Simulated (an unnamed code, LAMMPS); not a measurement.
# Gaps and forces of amorphous Al2O3 (155 atoms) up the ladder of functionals

Wanted: a ladder of functionals for amorphous Al2O3 (155 atoms) at one geometry.

Calculated with the unnamed code; Kohn-Sham DFT, PBE, PAW (set soft_2), plane waves.

**Experiments to compare with.** The mean number of oxygen atoms around aluminium in anodized alumina glass was determined from the peak areas of a solid-state aluminium NMR spectrum (“Structure of alumina glass”, 2022, PMC8752723): number of O about Al 4.73.

## (1) The starting structure

The cell holds 155 atoms: 62 Al and 93 O. Its edges and angles: a = 12.259 Å, b = 12.259 Å, c = 12.259 Å, α = 90.0°, β = 90.0°, γ = 90.0°. 155 atoms (62 Al, 93 O) placed at random at 2.85 g/cm³, melted at 5000 K for 10 ps at fixed volume with the Morse and Coulomb pair potential with partial charges (Pedone, Malavasi, Menziani, Cormack and Segre, J. Phys. Chem. B 110, 11780 (2006)). Quenched from 5000 K to 300 K at 20 K/ps and fixed volume, held 5 ps, then minimised at fixed cell.

Before any run, some limits are plain. The quench rate of 20 K/ps far exceeds what a furnace or splat quench reaches, so expect more defects and frozen-in strain than in a real sample. The network of bonds at the start is that of the classical potential that made the cell, and needn't be the one that DFT or experiment would give. The Brillouin zone is sampled at Γ only, in a cell whose shortest periodic width is 12 Å.

## (2) How the cell was made

A classical potential supplies the starting structure, since it reaches far longer times than DFT.

This step: classical MD, Morse and Coulomb pair potential with partial charges (Pedone, Malavasi, Menziani, Cormack and Segre, J. Phys. Chem. B 110, 11780 (2006)) (LAMMPS 22 Jul 2025 - Update 4).

The input, in.lmp:

```
# melt-quench of Al62O93
units metal
atom_style charge
boundary p p p
region box block 0 12.2588 0 12.2588 0 12.2588
create_box 2 box
mass 1 26.9815   # Al
mass 2 15.9990   # O
create_atoms 1 random 62 207889 NULL overlap 1.5 maxtry 2000
create_atoms 2 random 93 207896 NULL overlap 1.5 maxtry 2000
pair_style hybrid/overlay pedone 5.5 coul/long 8.0
pair_coeff * * coul/long
pair_coeff 1 2 pedone 0.361581 1.900442 2.164818 0.9   # Al-O
pair_coeff 2 2 pedone 0.042395 1.379316 3.618701 22   # O-O
set type 1 charge 1.8
set type 2 charge -1.2
kspace_style pppm 1.0e-4
neigh_modify delay 0 every 1 check yes
thermo_style custom step time temp pe press density
thermo_modify norm yes
timestep 0.002
thermo 100
min_style cg
minimize 1e-4 1e-4 200 2000
reset_timestep 0
velocity all create 5000 207890 mom yes dist gaussian
fix lim all nve/limit 0.05
fix lan all langevin 5000 5000 0.2 207891 zero yes
thermo 500
run 1000 post no
unfix lim
unfix lan
thermo 833
fix md all nvt temp 5000 5000 0.2
run 5000 post no
unfix md
thermo 11750
fix md all nvt temp 5000 300 0.2
run 117500 post no
unfix md
thermo 1250
fix md all nvt temp 300 300 0.2
run 2500 post no
unfix md
thermo 100
min_style cg
minimize 0 1e-3 2000 20000
write_dump all custom glass.dump id type xs ys zs modify sort id
```

Launch:

```console
$ lmp -in in.lmp -log none -nocite
```

Numbers of over 12 decimals in the logs are rounded to 6 here.

What it wrote:

```text
LAMMPS (22 Jul 2025 - Update 4)
Created orthogonal box = (0 0 0) to (12.2588 12.2588 12.2588)
Created 62 atoms
Created 93 atoms
PPPM initialization ...
  G vector (1/distance) = 0.37146312
  grid = 12 12 12
  estimated relative force accuracy = 9.1490955e-05
   Step          Time           Temp          PotEng         Press         Density
         0   0              0             -3.1034633      632862.84      2.8490279
        74   0.148          0             -13.397482     -73490.278      2.8490279
Minimization stats:
  Stopping criterion = energy tolerance
  Energy initial, next-to-last, final =
     -3.10346325888698  -13.3963412040083  -13.3974815443033
  Force two-norm initial, final = 348.62224 2.4883429
  Iterations, force evaluations = 74 86
   Step          Time           Temp          PotEng         Press         Density
[... 12 lines left out ...]
[... 1 line left out ...]
   Step          Time           Temp          PotEng         Press         Density
[... 12 lines left out ...]
   Step          Time           Temp          PotEng         Press         Density
[... 2 lines left out ...]
    125000   250            310.81678     -13.501538     -53586.734      2.8490279
    126000   252            312.35391     -13.510198     -52295.156      2.8490279
   Step          Time           Temp          PotEng         Press         Density
    126000   252            312.35391     -13.510198     -52295.156      2.8490279
    126013   252.026        312.35391     -13.546557     -59990.82       2.8490279
Minimization stats:
  Stopping criterion = linesearch alpha is zero
  Energy initial, next-to-last, final =
     -13.5101978081563  -13.5465571955346  -13.5465571955346
  Force two-norm initial, final = 14.697351 0.62719225
  Iterations, force evaluations = 13 59
```

## (3) Plane-wave single point

This run is the reference for what follows, at a cutoff of 420 eV.

The input, input.yaml:

```yaml
crystal:
  lattice:
    - [12.2588, 0.0, 0.0]
    - [0.0, 12.2588, 0.0]
    - [0.0, 0.0, 12.2588]
  atoms:
    - { symbol: Al, position: [0.46474, 0.58807, 0.91526] }
    - { symbol: Al, position: [0.10501, 0.7918, 0.02144] }
    - { symbol: Al, position: [0.26863, 0.75905, 0.23732] }
    - { symbol: Al, position: [0.92562, 0.05735, 0.66717] }
    - { symbol: Al, position: [0.29845, 0.63383, 0.50963] }
    - { symbol: Al, position: [0.17729, 0.03316, 0.66246] }
    - { symbol: Al, position: [0.6336, 0.38014, 0.71147] }
    - { symbol: Al, position: [0.70867, 0.62382, 0.9038] }
    - { symbol: Al, position: [0.61645, 0.64337, 0.70892] }
    - { symbol: Al, position: [0.4493, 0.00632, 0.45425] }
    - { symbol: Al, position: [0.83223, 0.27889, 0.00941] }
    - { symbol: Al, position: [0.62489, 0.15499, 0.57243] }
    - { symbol: Al, position: [0.81814, 0.45421, 0.17081] }
    - { symbol: Al, position: [0.17891, 0.23313, 0.00721] }
    - { symbol: Al, position: [0.01776, 0.86024, 0.79504] }
    - { symbol: Al, position: [0.9214, 0.71081, 0.19588] }
    - { symbol: Al, position: [0.47942, 0.24719, 0.37972] }
    - { symbol: Al, position: [0.68616, 0.25738, 0.19418] }
    - { symbol: Al, position: [0.1846, 0.31442, 0.25538] }
    - { symbol: Al, position: [0.08135, 0.1219, 0.41755] }
    - { symbol: Al, position: [0.31089, 0.4769, 0.715] }
    - { symbol: Al, position: [0.27088, 0.39209, 0.47602] }
    - { symbol: Al, position: [0.97617, 0.09267, 0.05693] }
    - { symbol: Al, position: [0.5012, 0.86999, 0.28605] }
    - { symbol: Al, position: [0.47508, 0.81458, 0.56547] }
    - { symbol: Al, position: [0.32818, 0.88524, 0.85261] }
    - { symbol: Al, position: [0.95504, 0.25636, 0.25524] }
    - { symbol: Al, position: [0.60303, 0.37292, 0.96822] }
    - { symbol: Al, position: [0.66398, 0.784, 0.11054] }
    - { symbol: Al, position: [0.79396, 0.80983, 0.76459] }
    - { symbol: Al, position: [0.22575, 0.7847, 0.65318] }
    - { symbol: Al, position: [0.55948, 0.53807, 0.14141] }
    [... 117 atom lines left out ...]
    - { symbol: O, position: [0.39492, 0.3156, 0.47628] }
    - { symbol: O, position: [0.57311, 0.74874, 0.63586] }
    - { symbol: O, position: [0.81922, 0.30449, 0.23213] }
    - { symbol: O, position: [0.44762, 0.48604, 0.20625] }
    - { symbol: O, position: [0.59891, 0.07622, 0.69414] }
    - { symbol: O, position: [0.97676, 0.18652, 0.68677] }
kpoints:
  mp_grid: { grid: [1, 1, 1] }
hamiltonian:
  xc: pbe
scf:
  occupations: { method: gaussian, width: 0.025 }
output:
  forces: true
  stress: true
  populations: true
  dos:
    method: { smearing: { sigma: 0.08 } }
    de: 0.1
    projected: { site_lists: { Al: [Al], O: [O] } }
  eigenvalues: true
  write_density: true
  write_potential: true
  volumetric_format: npy
```

Launch:

```console
$ dft run input.yaml --threads 4 --pin off --max-ram 8192MiB --backend cpu --events-out ev --progress --plain --runs-dir out
```

What it wrote:

```text
Engine: dft, x86_64-unknown-linux-gnu
Pseudopotentials: kind: paw
Pseudopotential: Al, paw, valence charge 3, recommended cutoff 420 eV (normal), Al.paw
Pseudopotential: O, paw, valence charge 6, recommended cutoff 420 eV (normal), O.paw
[... 5 lines on functional and potentials left out ...]
Crystal: 155 atoms, lattice volume = 1842.230 Å³
Basis set: ecut = 420 eV, 36041 PW (Γ), exchange–correlation on 180×180×180 points (8 copies of the dense FFT grid, shifted against one another)
Bands: 527, of which v1, the nominal top of the filled ones, is band 372 counted from 1 (371 counted from 0)
Symmetry: 1 space group operations
Space group: P1 (ITA 1), of the structure as read, at distance tolerance 1.2e-4 Å
k-points: 1
[... 5 lines on functional and potentials left out ...]
Initial density: superposition of atomic densities (neutral atoms: chi_scale 0, normalization atom), corrected by the library's trained network
Initial wavefunctions: pseudopotential atomic-orbital guess
Functional: x = pbe(κ = 0.804, μ = 0.219515), c = pbe(β = 0.066725)
SCF iter   1: F=—  HF=-86302.595571 eV  |F-HF|=—  |Δ(HF+E_count)|=         —  Δρ=2.42e-3  dr2=2.22e-1  ethr=1.77e-3  ⟨swp⟩=6.0  Hψ=2369  notcnv=0  defer=81
preconditioner: auto → Resta (q_TF=auto, 2.346 Å⁻¹)  ε∞=3.3  [insulator: Δε(μ)=3.005 eV  Ē_g=15.605 eV  σ=0.025 eV  W_gap=1.00  n_scr=388 (ndim 8)  ℏωp=23.6 eV  f_vac=0.095  D(μ)=0.00/eV (n_scr^D=0)  ε∞_Penn≈3.3  vacuum switching on, ρ_ref=1.8e-2 e/Å³]
SCF iter   2: F=—  HF=-86302.548453 eV  |F-HF|=—  |Δ(HF+E_count)|=   4.71e-2  Δρ=1.37e-3  dr2=5.01e-2  ethr=2.99e-5  ⟨swp⟩=2.0  Hψ=986  notcnv=0  defer=148
SCF iter   3: F=—  HF=-86302.549767 eV  |F-HF|=—  |Δ(HF+E_count)|=   1.31e-3  Δρ=6.45e-4  dr2=1.13e-2  ethr=6.73e-6  ⟨swp⟩=3.0  Hψ=690  notcnv=0  defer=148
SCF iter   4: F=—  HF=-86302.548507 eV  |F-HF|=—  |Δ(HF+E_count)|=   1.26e-3  Δρ=2.02e-4  dr2=6.69e-4  ethr=1.51e-6  ⟨swp⟩=2.0  Hψ=678  notcnv=0  defer=148
SCF iter   5: F=—  HF=-86302.548628 eV  |F-HF|=—  |Δ(HF+E_count)|=   1.21e-4  Δρ=1.26e-4  dr2=2.18e-4  ethr=9.00e-8  ⟨swp⟩=2.0  Hψ=704  notcnv=0  defer=148
SCF iter   6: F=—  HF=-86302.548577 eV  |F-HF|=—  |Δ(HF+E_count)|=   5.11e-5  Δρ=2.56e-5  dr2=9.62e-6  ethr=2.93e-8  ⟨swp⟩=2.0  Hψ=704  notcnv=0  defer=148
SCF iter   7: F=—  HF=-86302.552704 eV  |F-HF|=—  |Δ(HF+E_count)|=   4.13e-3  Δρ=9.92e-6  dr2=1.35e-6  ethr=1.29e-9  ⟨swp⟩=3.0  Hψ=1106  notcnv=0  defer=148
SCF iter   8: F=—  HF=-86302.552705 eV  |F-HF|=—  |Δ(HF+E_count)|=   4.32e-7  Δρ=5.11e-6  dr2=3.61e-7  ethr=1.81e-10  ⟨swp⟩=3.0  Hψ=751  notcnv=0  defer=148
SCF iter   9: F=-86302.552705 eV  HF=-86302.552705 eV  |F-HF|=2.27e-9  |Δ(HF+E_count)|=   3.67e-8  Δρ=9.29e-7  dr2=1.53e-8  ethr=1.34e-11  ⟨swp⟩=24.0  Hψ=4712  notcnv=0
SCF 1 converged in 9 iterations: F = -86302.552705 eV  dr2 = 1.53e-8
  greatest PAW one-centre occupation: 0.863 electrons in one spin orbital (limit 2), on the O atom at site 101 (counted from 0), in its partial waves of l = 0
WARN: The input density's exchange-correlation potential varies sharply where the density is thin. Do not read a vacuum level from v_tot or v_xc, or from such a field of the output density. On a cell that repeats whose density bears no net charge and no dipole along the vacuum's axis use v_es (v_loc + v_h of the components); [...]
SCF converged after 9 iterations
Free energy (F): -86302.552705 eV
Harris-Foulkes:  -86302.552705 eV  (|F-HF|=2.27e-9)
Internal energy: -86302.552705 eV  (E = F + TS)
E sigma→0 (E₀):  -86302.552705 eV
Fermi energy:    6.562952 eV
--- Per-component energies (eV) ---
  E_band       = -1913.280922
  E_kinetic    = 18204.249094
  E_local      = -51851.285932  (includes V_loc(G=0)·N_el)
  E_nonlocal   = 5083.369391
  E_hartree    = 20498.174240
  E_xc         = -9444.515179
  E_vxc        = -10705.466402  (∫ρ·V_xc dr)
  E_paw        = -43762.051732  (= ΣΔE_a)
  E_vpaw       = -3640.736367  (= ΣTr[D̂ρ^β])
  E_aug_tail   = 0.235504  (compensation charges beyond the density's cutoff)
  E_ewald      = -25030.728090
  E_smearing   = -0.000000  (= −TS)
  E_closure    = 0.000000  (closes the sum)
  Σ components = -86302.552705   (vs F -86302.552705, Δ=0.00e0)
--- Forces (eV/Å), atoms counted from 1 ---
  atom   1  Al     0.26752264     0.24307392     0.17862438
  atom   2  Al    -0.08029176    -0.00031300     0.11907789
  atom   3  Al    -0.39131415    -0.29767788     0.00877145
  atom   4  Al    -0.41424429    -0.56780442    -0.28972068
  atom   5  Al    -0.08324794    -0.09703370     0.38190986
  atom   6  Al    -0.01571171    -0.07031485     0.25849918
  atom   7  Al     0.56806161     0.66721885     0.87430505
  atom   8  Al    -0.41877791     0.19506695    -0.68936393
  atom   9  Al     0.34323170    -0.14792806     0.26740897
  atom  10  Al     0.51582564    -0.84470067    -0.59634438
  atom  11  Al     0.31953887     0.25359451     0.17781798
  atom  12  Al     0.04803168    -0.15768087     0.06831457
  atom  13  Al     0.19529148    -0.10181517     0.10774106
  atom  14  Al     0.20556979    -0.27313898     0.36403719
[...]
atom 154  O     -0.33705713    -0.17025501     0.02953478
  atom 155  O      0.31473482     1.02540719     0.17763278
  max |Σ_I F_I| component: 1.86e-4 eV/Å
--- Stress (GPa, compression-positive) ---
        7.732300      -0.547612      -0.260864
       -0.547616       6.048622      -0.241216
       -0.260845      -0.241216       4.466878
  P = ⅓ Tr σ = 6.0826 GPa (60.826 kbar)
--- Band table (eV) ---
  k-point 0: bands = ["-15.1912", "-14.9616", "-14.9500", "-14.8614", [... 511 levels ...], "15.1640", "15.2284", "15.2475", "15.2876", "15.3171", "15.3213", "15.3629", "15.3946", "15.4069", "15.4683", "15.4980", "15.5081"]
--- Löwdin populations: 155 sites ---
  site symbol       q [e]
     0     Al      1.6122
     1     Al      1.6158
     2     Al      1.6023
[...]
154      O      6.8448
  spilling = 0.008513 (of n_electrons = 744.000000)
```

Run time: 21 s. Hardware: 4 threads of Intel Xeon 6975P-C (Granite Rapids), shared host; peak memory 2.8 GiB; 78 s of CPU time.

The program notes that the exchange-correlation potential is rough where the density is thin.

Numbers from this run:

| Property | Result |
| --- | --- |
| free energy | -86302.5527 eV |
| free energy per atom | -556.7907 eV/atom |
| SCF cycles | 9 |
| pressure | 6.083 GPa |
| r.m.s. force component | 0.4307 eV/Å |
| longest force | 1.737 eV/Å |
| Fermi energy | 6.563 eV |
| gap (highest filled to lowest empty level) | 2.717 eV |
| spilling of the projection | 0.008513 |

The r.m.s. force component of 0.43 eV/Å and the pressure of 6.1 GPa set the scale for the differences below.

[end of part 1 of 3]

[Logs are printed without paths, hosts, clocks, repeated set-up lines and the standing remarks that a program may print on its own settings, such as how far it seeks lower states.]

[Hosts, paths, dates, database ids (printed as entryN), source tags and the programs' standing remarks are cut or masked in the printed files.]
